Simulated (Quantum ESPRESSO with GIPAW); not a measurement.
# 19F and 43Ca NMR of CaF2, calculated

Wanted: NMR shieldings for each site of CaF2.

Method: DFT, PBEsol, plane-wave PAW (pslibrary 1.0.0 recipes), scalar-relativistic, GIPAW; a patched development version of the program, in Quantum ESPRESSO with GIPAW 8.0dev (patched build).

**1. Starting point**

It takes space group Pnma (No. 62, orthorhombic). Conventional cell: a = 5.929 Å, b = 3.564 Å, c = 6.992 Å, α = 90.00°, β = 90.00°, γ = 90.00°. Nearest to Ca lie 9 F at 2.29 to 2.77 Å. Nearest to F lie 4 Ca at 2.29 to 2.34 Å. F has 5 Ca at 2.33 to 2.77 Å nearest. Farther neighbours and most contacts between anions are not listed.

Coordinates:

```cif
data_structure
_symmetry_space_group_name_H-M 'P 1'
_symmetry_Int_Tables_number 1
_cell_length_a 5.9291
_cell_length_b 3.5636
_cell_length_c 6.9918
_cell_angle_alpha 90.000
_cell_angle_beta 90.000
_cell_angle_gamma 90.000
_cell_volume 147.73
loop_
_atom_site_label
_atom_site_type_symbol
_atom_site_fract_x
_atom_site_fract_y
_atom_site_fract_z
_atom_site_occupancy
Ca1 Ca 0.24908 0.75000 0.39155 1
Ca2 Ca 0.75092 0.25000 0.60845 1
Ca3 Ca 0.74908 0.75000 0.10845 1
Ca4 Ca 0.25092 0.25000 0.89155 1
F5 F 0.85855 0.25000 0.92386 1
F6 F 0.14145 0.75000 0.07614 1
F7 F 0.35855 0.25000 0.57614 1
F8 F 0.64145 0.75000 0.42386 1
F9 F 0.01795 0.75000 0.66158 1
F10 F 0.98205 0.25000 0.33842 1
F11 F 0.51795 0.75000 0.83842 1
F12 F 0.48205 0.25000 0.16158 1
```

The cell is a computed entry of the Materials Project; it need not be the form that is stable at ambient conditions.

This structure had its atoms relaxed beforehand (DFT, PBEsol, plane-wave PAW (pslibrary 1.0.0 recipes), Quantum ESPRESSO with GIPAW), starting from the database entry, since shieldings follow bond lengths closely.

**2. The SCF step**

The shielding is a linear response of the occupied states, which this run provides. It is converged far beyond what an energy needs, since the response uses the wavefunctions themselves. No empty states are asked for: the response is solved without them. The mesh has a spacing of 0.36 Å⁻¹ at most. The PAW files were made with ld1.x from the pslibrary 1.0.0 recipes, with GIPAW reconstruction switched on (the recipe of F slightly mended, as the packaged one fails to give a sound file).

Input file scf.in:

```
&control
  calculation = 'scf'
  prefix = 'x'
  outdir = './tmp/'
  pseudo_dir = './'
/
&system
  ibrav = 0
  nat = 12
  ntyp = 2
  ecutwfc = 55
  ecutrho = 330
  nbnd = 48
/
&electrons
  conv_thr = 1.0d-10
  mixing_beta = 0.7
  electron_maxstep = 100
/
ATOMIC_SPECIES
  Ca 40.078 Ca.pbesol-spn-kjpaw_psl.1.0.0-gipaw.UPF
  F 18.998 F.pbesol-n-kjpaw_psl.1.0.0-gipaw.UPF
CELL_PARAMETERS angstrom
  5.92909833 0.00000000 0.00000000
  0.00000000 3.56361707 0.00000000
  0.00000000 0.00000000 6.99178186
ATOMIC_POSITIONS crystal
  Ca 0.24907680 0.75000000 0.39154873
  Ca 0.75092320 0.25000000 0.60845127
  Ca 0.74907680 0.75000000 0.10845127
  Ca 0.25092320 0.25000000 0.89154873
  F 0.85854520 0.25000000 0.92386397
  F 0.14145480 0.75000000 0.07613603
  F 0.35854520 0.25000000 0.57613603
  F 0.64145480 0.75000000 0.42386397
  F 0.01794953 0.75000000 0.66157909
  F 0.98205047 0.25000000 0.33842091
  F 0.51794953 0.75000000 0.83842091
  F 0.48205047 0.25000000 0.16157909
K_POINTS automatic
  3 5 3 0 0 0
```

Run with:

```sh
> mpirun -np 4 pw.x -nk 4 -in scf.in > scf.out
```

The log of the run:

```text
using ibrav=0 with symmetry is DISCOURAGED, use correct ibrav instead

     bravais-lattice index     =            0
     lattice parameter (alat)  =      11.2044  a.u.
     unit-cell volume          =     996.9288 (a.u.)^3
     number of atoms/cell      =           12
     number of atomic types    =            2
     number of electrons       =        96.00
     number of Kohn-Sham states=           48
     kinetic-energy cutoff     =      55.0000  Ry
     charge density cutoff     =     330.0000  Ry
     scf convergence threshold =      1.0E-10
     mixing beta               =       0.7000
     number of iterations used =            8  plain     mixing
     Exchange-correlation= SLA-PW-PSX-PSC
                           (   1   4  10   8   0   0   0)
[...]
Ca               10.00    40.07800     Ca( 1.00)
     F                 7.00    18.99800     F ( 1.00)

      8 Sym. Ops., with inversion, found ( 6 have fractional translation)
[...]
number of k points=    12
[...]
Dense  grid:   100951 G-vectors     FFT dimensions: (  72,  40,  80)

     Smooth grid:    54933 G-vectors     FFT dimensions: (  54,  32,  64)

     Check: negative core charge=   -0.000003

     Initial potential from superposition of free atoms

     starting charge      95.9816, renormalised to      96.0000
     Starting wfcs are   64 randomized atomic wfcs

     Self-consistent Calculation

     iteration #  1     ecut=    55.00 Ry     beta= 0.70
     Davidson diagonalization with overlap
     ethr =  1.00E-02,  avg # of iterations =  1.2

     total energy              =    -998.40193889 Ry
     estimated scf accuracy    <       1.48946173 Ry

     iteration #  2     ecut=    55.00 Ry     beta= 0.70
     Davidson diagonalization with overlap
     ethr =  1.55E-03,  avg # of iterations =  6.1

     total energy              =    -999.12501081 Ry
     estimated scf accuracy    <       1.86425560 Ry

     iteration #  3     ecut=    55.00 Ry     beta= 0.70
     Davidson diagonalization with overlap
     ethr =  1.55E-03,  avg # of iterations =  2.0

     total energy              =    -999.29774305 Ry
     estimated scf accuracy    <       0.14776107 Ry

[...]
total energy              =    -999.46220315 Ry
[...]
iteration # 30     ecut=    55.00 Ry     beta= 0.70
     Davidson diagonalization with overlap
     ethr =  2.50E-13,  avg # of iterations =  2.0

     total energy              =    -999.46220315 Ry
     estimated scf accuracy    <          1.8E-10 Ry

     iteration # 31     ecut=    55.00 Ry     beta= 0.70
     Davidson diagonalization with overlap
     ethr =  1.83E-13,  avg # of iterations =  4.6

     End of self-consistent calculation
     [one-electron energies left out]

!    total energy              =    -999.46220315 Ry
     total all-electron energy =     -7032.112918 Ry
     estimated scf accuracy    <          8.1E-12 Ry

     The total energy is the sum of the following terms:
     one-electron contribution =    -210.36713865 Ry
     hartree contribution      =     163.12663414 Ry
     xc contribution           =    -124.41580768 Ry
     ewald contribution        =    -508.51337630 Ry
     one-center paw contrib.   =    -319.29251466 Ry

     convergence has been achieved in  31 iterations
[...]
JOB DONE.
```

Elapsed: 95 s, on 4 MPI ranks of Arm Neoverse V2, shared host; peak memory 0.88 GiB; 6.3 min of CPU time.

It converged in 31 cycles to an estimated accuracy of 8e-12 Ry, on 12 irreducible k-points.

**3. GIPAW: job nmr**

A uniform field breaks periodicity, so gipaw.x applies it as a wave of small q and takes the limit. It solves for the first-order states, builds the induced current and gets the field at each nucleus by Biot–Savart; the PAW spheres add what the smooth waves miss near the nuclei. pawproj makes the reconstruction use the PAW data sets' own projectors.

Input file nmr.in:

```
&inputgipaw
  job = 'nmr'
  prefix = 'x'
  tmp_dir = './tmp/'
  restart_mode = 'from_scratch'
  verbosity = 'low'
  q_gipaw = 0.01
  spline_ps = .true.
  conv_threshold = 1.0d-11
  use_nmr_macroscopic_shape = .false.
  pawproj(1) = .true.
  pawproj(2) = .true.
/
```

Run with:

```sh
> mpirun -np 4 gipaw.x -in nmr.in > nmr.out
```

The log of the run:

```text
[banner, memory and clock lines left out]
[a note of our patched build left out]

     Parallelizing q-star over 1 images

     IMPORTANT: XC functional enforced from input :
     Exchange-correlation= PBESOL
                           (   1   4  10   8   0   0   0)
     Any further DFT definition will be discarded
     Please, verify this is what you really want

     Check: negative core charge=   -0.000003
[...]
projs nearly linearly dependent: l=0  n1,n2= 1, 2  s=  0.99168239
[...]
alpha_pv=     71.7110 eV

     spline_ps is .false., expect some extrapolation errors

     q-space interpolation up to    66.00 Rydberg

     GIPAW job: nmr
     NMR macroscopic correction: no
[...]
Computing the magnetic susceptibility     isolve=0    ethr=  0.1000E-10
     Starting from scratch
     k-point #    1 of    12      pool #  1    cpu time:       1.0
[...]
End of magnetic susceptibility calculation

     f-sum rule (1st term):
           -87.1441          0.0000          0.0000
             0.0000        -87.1417          0.0000
             0.0000          0.0000        -87.1333

     f-sum rule (2nd term):
            -4.0422          0.0000          0.0000
             0.0000         -4.0446          0.0000
             0.0000          0.0000         -4.0528

     f-sum rule (should be   -91.1682):
           -91.1863          0.0000          0.0000
             0.0000        -91.1863          0.0000
             0.0000          0.0000        -91.1861

[... susceptibilities left out ...]
     Contributions to the NMR chemical shifts: -------------------------------

     Macroscopic shape contribution in ppm:                    0.00
             0.0000          0.0000          0.0000
             0.0000          0.0000          0.0000
             0.0000          0.0000          0.0000

     Core contribution in ppm:

     Atom  1  Ca  pos: (  0.249077  0.450779  0.461727)  core sigma:        1264.01
     Atom  2  Ca  pos: (  0.750923  0.150260  0.717505)  core sigma:        1264.01
     Atom  3  Ca  pos: (  0.749077  0.450779  0.127889)  core sigma:        1264.01
     Atom  4  Ca  pos: (  0.250923  0.150260  1.051343)  core sigma:        1264.01
     Atom  5  F   pos: (  0.858545  0.150260  1.089450)  core sigma:         305.83
     Atom  6  F   pos: (  0.141455  0.450779  0.089782)  core sigma:         305.83
     Atom  7  F   pos: (  0.358545  0.150260  0.679398)  core sigma:         305.83
     Atom  8  F   pos: (  0.641455  0.450779  0.499834)  core sigma:         305.83
     Atom  9  F   pos: (  0.017950  0.450779  0.780155)  core sigma:         305.83
     Atom 10  F   pos: (  0.982050  0.150260  0.399077)  core sigma:         305.83
     Atom 11  F   pos: (  0.517950  0.450779  0.988693)  core sigma:         305.83
     Atom 12  F   pos: (  0.482050  0.150260  0.190539)  core sigma:         305.83

     Bare contribution in ppm:

     Atom  1  Ca  pos: (  0.249077  0.450779  0.461727)  bare sigma:         104.29
[...]
Atom  2  Ca  pos: (  0.750923  0.150260  0.717505)  bare sigma:         104.29
[...]
Atom  3  Ca  pos: (  0.749077  0.450779  0.127889)  bare sigma:         104.29
[...]
Atom  4  Ca  pos: (  0.250923  0.150260  1.051343)  bare sigma:         104.29
[...]
Atom  5  F   pos: (  0.858545  0.150260  1.089450)  bare sigma:          66.67
[...]
Atom  6  F   pos: (  0.141455  0.450779  0.089782)  bare sigma:          66.67
[...]
Atom  7  F   pos: (  0.358545  0.150260  0.679398)  bare sigma:          66.67
[...]
Atom  8  F   pos: (  0.641455  0.450779  0.499834)  bare sigma:          66.67
[...]
Atom  9  F   pos: (  0.017950  0.450779  0.780155)  bare sigma:          76.16
[...]
Atom 10  F   pos: (  0.982050  0.150260  0.399077)  bare sigma:          76.16
[...]
Atom 11  F   pos: (  0.517950  0.450779  0.988693)  bare sigma:          76.16
[...]
Atom 12  F   pos: (  0.482050  0.150260  0.190539)  bare sigma:          76.16
[...]
Diamagnetic contribution in ppm:

     Atom  1  Ca  pos: (  0.249077  0.450779  0.461727)  dia sigma:          -3.46
[...]
Atom  2  Ca  pos: (  0.750923  0.150260  0.717505)  dia sigma:          -3.46
[...]
Atom  3  Ca  pos: (  0.749077  0.450779  0.127889)  dia sigma:          -3.46
[...]
Atom  4  Ca  pos: (  0.250923  0.150260  1.051343)  dia sigma:          -3.46
[...]
Atom  5  F   pos: (  0.858545  0.150260  1.089450)  dia sigma:          43.30
[...]
Atom  6  F   pos: (  0.141455  0.450779  0.089782)  dia sigma:          43.30
[...]
Atom  7  F   pos: (  0.358545  0.150260  0.679398)  dia sigma:          43.30
[...]
Atom  8  F   pos: (  0.641455  0.450779  0.499834)  dia sigma:          43.30
[...]
Atom  9  F   pos: (  0.017950  0.450779  0.780155)  dia sigma:          43.07
[...]
Atom 11  F   pos: (  0.517950  0.450779  0.988693)  dia sigma:          43.07
[...]
Atom 12  F   pos: (  0.482050  0.150260  0.190539)  dia sigma:          43.07
[...]
Paramagnetic contribution in ppm:

     Atom  1  Ca  pos: (  0.249077  0.450779  0.461727)  para sigma:        -510.42
[...]
Atom  2  Ca  pos: (  0.750923  0.150260  0.717505)  para sigma:        -510.42
[...]
Atom  3  Ca  pos: (  0.749077  0.450779  0.127889)  para sigma:        -510.42
[...]
Atom  4  Ca  pos: (  0.250923  0.150260  1.051343)  para sigma:        -510.42
[...]
Atom  5  F   pos: (  0.858545  0.150260  1.089450)  para sigma:          70.27
[...]
Atom  6  F   pos: (  0.141455  0.450779  0.089782)  para sigma:          70.27
[...]
Atom  7  F   pos: (  0.358545  0.150260  0.679398)  para sigma:          70.27
[...]
Atom  8  F   pos: (  0.641455  0.450779  0.499834)  para sigma:          70.27
[...]
Atom  9  F   pos: (  0.017950  0.450779  0.780155)  para sigma:         117.31
[...]
Atom 10  F   pos: (  0.982050  0.150260  0.399077)  para sigma:         117.31
[...]
Atom 11  F   pos: (  0.517950  0.450779  0.988693)  para sigma:         117.31
[...]
Atom 12  F   pos: (  0.482050  0.150260  0.190539)  para sigma:         117.31
[...]
Paramagnetic US occ-occ contribution in ppm:

     Atom  1  Ca  pos: (  0.249077  0.450779  0.461727)  para_oo sigma:          -2.92
[...]
Atom  2  Ca  pos: (  0.750923  0.150260  0.717505)  para_oo sigma:          -2.92
[...]
Atom  3  Ca  pos: (  0.749077  0.450779  0.127889)  para_oo sigma:          -2.92
[...]
Atom  4  Ca  pos: (  0.250923  0.150260  1.051343)  para_oo sigma:          -2.92
[...]
Atom  5  F   pos: (  0.858545  0.150260  1.089450)  para_oo sigma:           1.17
[...]
Atom  6  F   pos: (  0.141455  0.450779  0.089782)  para_oo sigma:           1.17
[...]
Atom  7  F   pos: (  0.358545  0.150260  0.679398)  para_oo sigma:           1.17
[...]
Atom  8  F   pos: (  0.641455  0.450779  0.499834)  para_oo sigma:           1.17
[...]
Atom  9  F   pos: (  0.017950  0.450779  0.780155)  para_oo sigma:           0.80
[...]
Atom 10  F   pos: (  0.982050  0.150260  0.399077)  para_oo sigma:           0.80
[...]
Atom 11  F   pos: (  0.517950  0.450779  0.988693)  para_oo sigma:           0.80
[...]
Atom 12  F   pos: (  0.482050  0.150260  0.190539)  para_oo sigma:           0.80
[...]
Paramagnetic US L_R Q_R contribution in ppm:

     Atom  1  Ca  pos: (  0.249077  0.450779  0.461727)  para_lq sigma:         263.01
[...]
Atom  2  Ca  pos: (  0.750923  0.150260  0.717505)  para_lq sigma:         263.01
[...]
Atom  3  Ca  pos: (  0.749077  0.450779  0.127889)  para_lq sigma:         263.01
[...]
Atom  4  Ca  pos: (  0.250923  0.150260  1.051343)  para_lq sigma:         263.01
[...]
Atom  5  F   pos: (  0.858545  0.150260  1.089450)  para_lq sigma:        -311.53
[...]
Atom  6  F   pos: (  0.141455  0.450779  0.089782)  para_lq sigma:        -311.53
[...]
Atom  7  F   pos: (  0.358545  0.150260  0.679398)  para_lq sigma:        -311.53
[...]
Atom  8  F   pos: (  0.641455  0.450779  0.499834)  para_lq sigma:        -311.53
[...]
Atom  9  F   pos: (  0.017950  0.450779  0.780155)  para_lq sigma:        -316.46
[...]
Atom 10  F   pos: (  0.982050  0.150260  0.399077)  para_lq sigma:        -316.46
[...]
Atom 11  F   pos: (  0.517950  0.450779  0.988693)  para_lq sigma:        -316.46
[...]
Atom 12  F   pos: (  0.482050  0.150260  0.190539)  para_lq sigma:        -316.46
[...]
Total NMR chemical shifts in ppm: ---------------------------------------
     (adopting the Simpson convention for anisotropy and asymmetry)-----------

     Atom  1  Ca  pos: (  0.249077  0.450779  0.461727)  Total sigma:        1114.49
          1110.5793         -0.0000         14.0987
             0.0000       1106.3443          0.0000
            16.1064          0.0000       1126.5598

     Ca      1    anisotropy:     31.74    eta:    0.2297
[...]
Atom  2  Ca  pos: (  0.750923  0.150260  0.717505)  Total sigma:        1114.49
[... its tensor is left out ...]
     Atom  3  Ca  pos: (  0.749077  0.450779  0.127889)  Total sigma:        1114.49
[... its tensor is left out ...]
     Atom  4  Ca  pos: (  0.250923  0.150260  1.051343)  Total sigma:        1114.49
[... its tensor is left out ...]
     Atom  5  F   pos: (  0.858545  0.150260  1.089450)  Total sigma:         175.71
           149.8747          0.0000        -11.6892
             0.0000        167.2432         -0.0000
           -11.0341          0.0000        210.0121

     F       5    anisotropy:     54.57    eta:    0.5345
[...]
Atom  6  F   pos: (  0.141455  0.450779  0.089782)  Total sigma:         175.71
[... its tensor is left out ...]
     Atom  7  F   pos: (  0.358545  0.150260  0.679398)  Total sigma:         175.71
[... its tensor is left out ...]
     Atom  8  F   pos: (  0.641455  0.450779  0.499834)  Total sigma:         175.71
[... its tensor is left out ...]
     Atom  9  F   pos: (  0.017950  0.450779  0.780155)  Total sigma:         226.70
           248.4667          0.0000        -15.5345
             0.0000        233.5650         -0.0000
           -14.5703         -0.0000        198.0585

     F       9    anisotropy:    -49.19    eta:    0.5811
[...]
Atom 10  F   pos: (  0.982050  0.150260  0.399077)  Total sigma:         226.70
[... its tensor is left out ...]
     Atom 11  F   pos: (  0.517950  0.450779  0.988693)  Total sigma:         226.70
[... its tensor is left out ...]
     Atom 12  F   pos: (  0.482050  0.150260  0.190539)  Total sigma:         226.70
[... its tensor is left out ...]
```

It took 8.1 min on 4 MPI ranks; peak memory 0.49 GiB; 32 min of CPU time.

The f-sum rule is met to 0.018 of 91.2 (0.02 %). Converged shieldings require that this miss be small, but a small miss does not prove them.

From the symmetric part of each tensor, with principal values σ11 ≤ σ22 ≤ σ33: σ_iso is their mean, the span is σ33 − σ11 and the skew 3(σ_iso − σ22)/span. (gipaw.x prints an anisotropy in another convention.)

```csv
site,atom no.,atoms in cell,σ_iso (ppm),span (ppm),skew
Ca,1,4,1114,34,0.72
F(1),5,4,175.7,64.3,0.40
F(2),9,4,226.7,58.7,-0.35
```

The macroscopic shape term is switched off. For a spherical sample the valence susceptibility of this run would add about 9 ppm to every site, a rough estimate, since the susceptibility converges slowly and lacks part of the PAW terms. Differences within the crystal don't depend on it, but shieldings of different compounds can't be compared to better than a few ppm without it.

In this run the largest span is that of F(1) (site symmetry m), with principal values 147.8, 167.2 and 212.1 ppm.

How the isotropic values are made up (ppm). The core part is that of the free atom's core; bare is the current of the smooth valence states; the last two are what the PAW spheres add to the diamagnetic and the paramagnetic current:

```csv
site,core,bare,"reconstruction, dia","reconstruction, para"
Ca,1264.0,104.3,-3.5,-250.3
F(1),305.8,66.7,43.3,-240.1
F(2),305.8,76.2,43.1,-198.4
```

43Ca also has a quadrupolar coupling here. It is not given: on PAW files the efg job of this gipaw.x leaves out the augmentation charge of neighbouring atoms and can miss by tens of per cent.

**4. Sites, surroundings and shifts**

Covalently bonded atoms count as neighbours within 1.18 times the sum of their radii. Otherwise a cation's neighbours lie within 1.2 times its shortest bond (1.3 for large cations, each anion's radius taken off where they differ), and an anion's are the cations that count it.

```csv
site,atom no.,atoms in cell,surroundings,bonds (Å),σ_iso (ppm)
Ca,1,4,CaF9,2.29 to 2.77,1114
F(1),5,4,bound to Ca4,2.29 to 2.34,175.7
F(2),9,4,bound to Ca5,2.33 to 2.77,226.7
```

By surroundings the F shieldings are 4-coordinate: 175.7; 5-coordinate: 226.7 ppm.

Simulated spectrum: 19F MAS at 30 kHz, 16.4 T (657.3 MHz), lines broadened by 2 ppm; the axis counts ppm from the isotropic position of F(2), as −Δσ; rigid lattice, with dipolar and J couplings left out. Its lines over 1.5 % of the strongest:

```csv
offset (ppm),area
96.6,0.05
51.0,0.98
45.6,0.04
5.3,0.04
0.0,1.00
-45.6,0.04
```

Spinning sidebands lie 45.6 ppm apart.

At this broadening the 2 isotropic lines are resolved; in a real sample the residual dipolar coupling among these abundant spins may hide that.

**5. Summary of results**

```
19F shielding without shape term  : 175.7, 226.7 ppm
43Ca shielding without shape term : 1114 ppm
```

In words: 19F has 2 sites, in the ratio 1:1: F(1) (bound to Ca4) at a shielding of 175.7 and F(2) (bound to Ca5) at a shielding of 226.7 ppm, shape term left out. A shift needs a reference, δ = σ_ref − σ, fixed on measured compounds; for 19F of this kind at this level too few were at hand, or they scattered too widely about a line, so none is given. No sound run at another cutoff or mesh is at hand, so convergence rests on the f-sum rule and on experience with these files. Semilocal functionals place the empty 3d states of Ca too low, which is known to deshield neighbouring F too much. This build of gipaw.x prints that it is not audited and that its numbers are no references by themselves. It also reports spline_ps as false although the input sets it; why was not traced.

[Banner, clock, file and message-heading lines were taken out of the pw.x and gipaw.x logs.]

[Logs are printed without paths, hosts, clocks, repeated set-up lines and the standing remarks that a program may print on its own settings, such as how far it seeks lower states.]

[Hosts, paths, dates, database ids (printed as entryN), source tags and the programs' standing remarks are cut or masked in the printed files.]

[Where no reference line passes its bar on scatter, no shift is given, so a measured shift of this compound may stand uncompared.]
